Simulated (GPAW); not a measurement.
**Li K-edge XANES of Li2O (Fm-3m)**

Aim: the dependence of the Li K near-edge features of Li2O (Fm-3m) on volume.

Calculated with GPAW 26.7.0; X-ray absorption from dipole matrix elements to empty bands, plane-wave PAW LDA.

## Step 1: The structure

Symmetry: Fm-3m, No. 225, cubic system. The conventional cell has a = 4.610 Å, b = 4.610 Å, c = 4.610 Å, α = 90.00°, β = 90.00°, γ = 90.00°. Nearest to O lie 8 Li at 2.00 Å. Nearest to Li lie 4 O at 2.00 Å. Farther neighbours and most contacts between anions are not listed.

## Step 2: Ground state of the crystal

A plain self-consistent run shows whether there is a gap, which decides the set-up of the core-hole run.

Input file scf.py:

```python
import numpy as np
from ase import Atoms
from ase.parallel import parprint, paropen
from gpaw import GPAW, PW, FermiDirac, Mixer, MixerDif, setup_paths
from gpaw.test import gen
setup_paths.insert(0, '.')
gen('Li', name='nch1s', xcname='LDA', corehole=(1, 0, 0), write_xml=True)
from gpaw.mpi import world
world.barrier()

atoms = Atoms('OLi2',
    cell=[[0, 2.305, 2.305],
     [2.305, 0, 2.305],
     [2.305, 2.305, 0]],
    scaled_positions=[[0, 0, 0],
     [0.75, 0.75, 0.75],
     [0.25, 0.25, 0.25]],
    pbc=True)
atoms.calc = calc = GPAW(legacy_gpaw=True, mode=PW(500, force_complex_dtype=True), xc='LDA', setups={1: 'nch1s'},
    kpts={'size': (9, 9, 9), 'gamma': True}, occupations=FermiDirac(0.05),
    charge=0, mixer=Mixer(0.1, 5, 50), maxiter=150,
    convergence={'density': 0.0001, 'eigenstates': 1e-6}, txt='scf.txt')
energy = atoms.get_potential_energy() + calc.get_reference_energy()
ef = calc.get_fermi_level()
out = dict(energy=energy, fermi=ef, forces=atoms.get_forces().tolist())
parprint(f'all-electron energy {energy:.4f} eV, Fermi level {ef:.4f} eV')
ev = np.array([[calc.get_eigenvalues(k, s) for k in range(len(calc.get_ibz_k_points()))] for s in range(calc.get_number_of_spins())])
out['homo'], out['lumo'], out['counts'] = ev[ev < ef].max(), ev[ev > ef].min(), sorted(set((ev < ef).sum((0, 2)).tolist()))
out['filled'] = (ev[:, 0] < ef).sum(1).tolist()
import json
with paropen('out.json', 'w') as f:
    json.dump(out, f)
```

Command:

```bash
OMP_NUM_THREADS=1 mpirun -n 4 gpaw python scf.py
```

Numbers of over 12 decimals in the logs are rounded to 6 here.

What it wrote:

```text
Input parameters:
  convergence: {density: 0.0001,
                eigenstates: 1e-06}
  kpts: {gamma: True,
         size: (9, 9, 9)}
  maxiter: 150
  mixer: {backend: pulay,
          beta: 0.1,
          method: separate,
          nmaxold: 5,
          weight: 50}
  mode: {ecut: 500.0,
         force_complex_dtype: True,
         name: pw}
  occupations: {fixmagmom: False,
                name: fermi-dirac,
                width: 0.05}
  setups: {1: nch1s}

Initialize ...

[... PAW data sets ...]

Reference energy: -2427.125669  # eV

Spin-paired calculation

[... convergence settings ...]
Symmetries present (total): 24
  [... symmetry matrices ...]

729 k-points: 9 x 9 x 9 Monkhorst-Pack grid
35 k-points in the irreducible part of the Brillouin zone
       k-points in crystal coordinates                weights
   0:     0.00000000    0.00000000    0.00000000          1/729
   1:     0.11111111    0.11111111    0.00000000          6/729
   2:     0.11111111    0.11111111    0.11111111          8/729
   3:     0.22222222    0.11111111    0.11111111         12/729
   4:     0.22222222    0.22222222    0.00000000          6/729
   5:     0.22222222    0.22222222    0.11111111         24/729
   6:     0.22222222    0.22222222    0.22222222          8/729
   7:     0.33333333    0.22222222    0.11111111         24/729
   8:     0.33333333    0.22222222    0.22222222         24/729
   9:     0.33333333    0.33333333   -0.33333333         12/729
          ...
  34:     0.44444444    0.44444444    0.44444444          8/729

Wave functions: Plane wave expansion
  Cutoff energy: 500.000 eV
  Number of coefficients (min, max): 609, 634
  Pulay-stress correction: 0.000000 eV/Ang^3 (de/decut=0.000000)
  Using FFTW library
  Wavefunction extrapolation:
    Improved wavefunction reuse through dual PAW basis

Occupation numbers: Fermi-Dirac:
  width: 0.0500  # eV

Eigensolver
   Davidson(niter=2)

Densities:
  Coarse grid: 18*18*18 grid
  Fine grid: 36*36*36 grid
  Total Charge: 0.000000

Density mixing:
  Method: separate
  Backend: pulay
  Linear mixing parameter: 0.1
  old densities: 5
  Width of damping distribution: 1.1
  Damping of long wavelength oscillations: 50

[... Hamiltonian set-up ...]
Number of atoms: 3
Number of atomic orbitals: 12
Number of bands in calculation: 9
Number of valence electrons: 8
Bands to converge: occupied

... initialized

Initializing position-dependent things.

Density initialized from atomic densities
Creating initial wave functions:
  9 bands from LCAO basis set

                  Li

           Li

       O

Atomic positions and initial magnetic moments

Positions:
   0 O      0.000000    0.000000    0.000000    ( 0.0000,  0.0000,  0.0000)
   1 Li     3.457500    3.457500    3.457500    ( 0.0000,  0.0000,  0.0000)
   2 Li     1.152500    1.152500    1.152500    ( 0.0000,  0.0000,  0.0000)

Unit cell:
           periodic     x           y           z      points  spacing
  1. axis:    yes    0.000000    2.305000    2.305000    18     0.1479
  2. axis:    yes    2.305000    0.000000    2.305000    18     0.1479
  3. axis:    yes    2.305000    2.305000    0.000000    18     0.1479

  Lengths:   3.259762   3.259762   3.259762
  Angles:   60.000000  60.000000  60.000000

Effective grid spacing dv^(1/3) = 0.1613

iter:   1   -16.059579
iter:   2   -15.730326   -1.83  -0.80
iter:   3   -15.429644   -1.94  -0.89
iter:   4   -15.386167   -2.89  -1.11
iter:   5   -15.386375   -3.10  -1.67
iter:   6   -15.385001c  -3.65  -2.13
iter:   7   -15.384757c  -4.95  -2.56
iter:   8   -15.384757c  -6.86c -3.87
iter:   9   -15.384757c  -7.43c -4.18c

Converged after 9 iterations.

Dipole moment: (-0.000342, -0.000342, -0.000342) |e|*Ang

Energy contributions relative to reference atoms: (reference = -2427.125669)

Kinetic:        +14.038311
Potential:      -12.217276
External:        +0.000000
XC:             -17.239616
Entropy (-ST):   -0.000000
Local:           +0.033824
SIC:             +0.000000
--------------------------
Free energy:    -15.384757
Extrapolated:   -15.384757

Showing only first 2 kpts
 Kpt  Band  Eigenvalues  Occupancy
  0     2      1.00686    2.00000
  0     3      1.00688    2.00000
  0     4      6.26091    0.00000
  0     5     12.63134    0.00000

  1     2      0.81341    2.00000
  1     3      0.81343    2.00000
  1     4      6.64548    0.00000
  1     5     12.76330    0.00000

Fermi level: 2.42430

Gap: 4.904 eV
Transition (v -> c):
  (s=0, k=0, n=3, [0.00, 0.00, 0.00]) -> (s=0, k=30, n=4, [0.44, 0.44, 0.00])
Direct/indirect transitions are different
Direct gap: 5.254 eV
Transition at: (s=0, k=0, n=3, [0.00, 0.00, 0.00])

Forces in eV/Ang:
  0 O     0.00000    0.00000    0.00000
  1 Li    0.00000    0.00000   -0.00000
  2 Li    0.00000    0.00000    0.00000
Scalar-relativistic atomic LDA calculation for Li (Lithium, Z=3)
Core hole in 1s state (1s occupation: 2.0)
300 radial gridpoints.
|------------------------------------------------|
|------------------------------------------------|
[... the atom generator's iteration count ...]

Energy contributions:
-------------------------
Kinetic:       +7.239206
XC:            -1.652020
Potential:    -12.922674
-------------------------
Total:         -7.335488

state      eigenvalue         ekin         rmax
-----------------------------------------------
1s^2.0 :    -1.878344     3.502985        0.365
2s^1.0 :    -0.105610     0.233235        3.124
2p^0.0 :    -0.041382     0.137004        3.898
-----------------------------------------------
(units: Bohr and Hartree)

Generating PAW setup
Kinetic energy of the core from tauc = 7.006868
Cutoffs:
rc(s)=2.000
rc(p)=2.000
rc(d)=2.000
rc(vbar)=1.800
rc(comp)=2.000
rc(nct)=2.000

Kinetic energy of the core states: 7.005971
Charge: 0.0
Core electrons: 2.0
Valence electrons: 1.0
Pseudo-core charge: 0.168869
Shape function alpha=2.500
Pseudo-electron charge 1.164086
state    eigenvalue         norm
--------------------------------
2s(1) :    -0.105610     0.995217
*s    :     0.894390
2p(0) :    -0.041382     0.995581
*p    :     0.958618
*d    :     0.000000
--------------------------------

Diagonalizing with gridspacing h=0.050

state   all-electron     PAW
-------------------------------
2s:      -0.105610    -0.105589
2p:      -0.041382    -0.041286
*d:                    0.026692
*f:                    0.061621
-------------------------------
all-electron energy -2442.5104 eV, Fermi level 2.4243 eV
```

The job ended after 3.8 s (4 MPI ranks of Arm Neoverse V1, shared host; peak memory 0.16 GiB).

The mesh shows a gap of 4.90 eV, so the hole is first treated in a charged cell, without the excited electron.

## Step 3: Supercell without a hole, the energy reference

The photon energy needs a difference of total energies, so the cell and mesh of the coming hole run are first run without a hole.

Changes to scf.py since step 2:

```diff
@@ -10,12 +10,27 @@
 
-atoms = Atoms('OLi2',
-    cell=[[0, 2.305, 2.305],
-     [2.305, 0, 2.305],
-     [2.305, 2.305, 0]],
+atoms = Atoms('O6Li12',
+    cell=[[-2.305, -2.305, -4.61],
+     [-2.305, -2.305, 4.61],
+     [-2.305, 4.61, 2.305]],
     scaled_positions=[[0, 0, 0],
-     [0.75, 0.75, 0.75],
-     [0.25, 0.25, 0.25]],
+     [0.66666667, 0, 0.33333333],
+     [0.5, 0.5, 0],
+     [0.33333333, 0, 0.66666667],
+     [0.16666667, 0.5, 0.33333333],
+     [0.83333333, 0.5, 0.66666667],
+     [0.875, 0.625, 0],
+     [0.54166667, 0.625, 0.33333333],
+     [0.375, 0.125, 0],
+     [0.20833333, 0.625, 0.66666667],
+     [0.04166667, 0.125, 0.33333333],
+     [0.70833333, 0.125, 0.66666667],
+     [0.625, 0.875, 0],
+     [0.29166667, 0.875, 0.33333333],
+     [0.125, 0.375, 0],
+     [0.95833333, 0.875, 0.66666667],
+     [0.79166667, 0.375, 0.33333333],
+     [0.45833333, 0.375, 0.66666667]],
     pbc=True)
-atoms.calc = calc = GPAW(legacy_gpaw=True, mode=PW(500, force_complex_dtype=True), xc='LDA', setups={1: 'nch1s'},
-    kpts={'size': (9, 9, 9), 'gamma': True}, occupations=FermiDirac(0.05),
+atoms.calc = calc = GPAW(legacy_gpaw=True, mode=PW(500, force_complex_dtype=True), xc='LDA', setups={6: 'nch1s'},
+    kpts={'size': (4, 3, 4), 'gamma': True}, occupations=FermiDirac(0.02),
     charge=0, mixer=Mixer(0.1, 5, 50), maxiter=150,
```

What it wrote:

```text
Input parameters:
  convergence: {density: 0.0001,
                eigenstates: 1e-06}
  kpts: {gamma: True,
         size: (4, 3, 4)}
  maxiter: 150
  mixer: {backend: pulay,
          beta: 0.1,
          method: separate,
          nmaxold: 5,
          weight: 50}
  mode: {ecut: 500.0,
         force_complex_dtype: True,
         name: pw}
  occupations: {fixmagmom: False,
                name: fermi-dirac,
[...]
--------------------------------
2s(1) :    -0.105610     0.995217
*s    :     0.894390
2p(0) :    -0.041382     0.995581
*p    :     0.958618
*d    :     0.000000
--------------------------------

Diagonalizing with gridspacing h=0.050

state   all-electron     PAW
-------------------------------
2s:      -0.105610    -0.105589
2p:      -0.041382    -0.041286
*d:                    0.026692
*f:                    0.061621
-------------------------------
all-electron energy -14654.6693 eV, Fermi level 2.3973 eV
[key lines of the parts left out:]
Converged after 12 iterations.
Dipole moment: (0.000793, 0.000793, -0.001136) |e|*Ang
Free energy:    -91.915299
Fermi level: 2.39731
```

Wall time 17 s (4 MPI ranks); peak memory 0.27 GiB.

Reference energy: -14654.669 eV with the cores included.

(Continued in part 2 of 4.)

[Banner, clock and machine lines of the logs are left out without a mark of their own.]

[Logs are printed without paths, hosts, clocks, repeated set-up lines and the standing remarks that a program may print on its own settings, such as how far it seeks lower states.]

[Hosts, paths, dates, database ids (printed as entryN), source tags and the programs' standing remarks are cut or masked in the printed files.]

[Lists of maxima count a maximum above −3 eV only where it reaches 4 % of the highest in the window and stands out from its surroundings by 2 % of it (1.5 % where it reaches 55 %); shoulders and weaker maxima are passed over, and of the rest the first, up to two pre-edge ones and the few strongest are named.]
